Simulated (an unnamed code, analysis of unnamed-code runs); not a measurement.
## Migration in SrAl2S4 (Cccm): V_S hop (3.3 Å), charge +2

The cell holds 55 atoms: 8 Sr, 16 Al and 31 S. Cell: a = 14.695 Å, b = 11.978 Å, c = 11.937 Å, α = 75.8°, β = 52.2°, γ = 52.0°. It derives from SrAl2S4 (space group Cccm). Nearest the centre at fractional (0.249, 0.751, 0.749): S29 at 1.51 Å, Sr2 at 2.71 Å, Sr6 at 2.72 Å, Al10 at 2.75 Å, S45 at 3.46 Å, S55 at 3.46 Å, S47 at 3.51 Å, S53 at 3.51 Å. The cell carries charge +2.

* method: plane-wave PAW DFT, PBEsol; relaxation of all atoms of a defect supercell at fixed charge in a uniform background (and 2 further levels or steps)
* program: unnamed code
* settings of one run: cutoff 420 eV, 1×1×1 k-mesh, hop length ideal 3.30104 Å
* cost: 4 runs, 17 min in all on 4 threads of Arm Neoverse V2, shared host (the runs of this entry)
* notes: The cell carries charge +2 in a uniform background. One k-point samples the zone, so gaps and level spacings can miss the band edges. Limits: sampling at the zone centre alone can move energies of charged and open-shell states by tenths of an eV or more in cells of this size.
* barrier forward: 1.85 eV (in doubt, see below)
* barrier backward: 1.85 eV
* end less start: 0.00 eV
* hop length: 3.02 Å
* band iterations, as the log counts them: 16

The top of the band lies 1.85 eV above the start and 1.85 eV above the end, which are alike in energy and neighbours. In at least one step between neighbouring images a covalent bond changes partner or an atom goes far. The images sample such a step coarsely, so the top may lie higher.

[Hosts, paths, dates, database ids (printed as entryN), source tags and the programs' standing remarks are cut or masked in the printed files.]
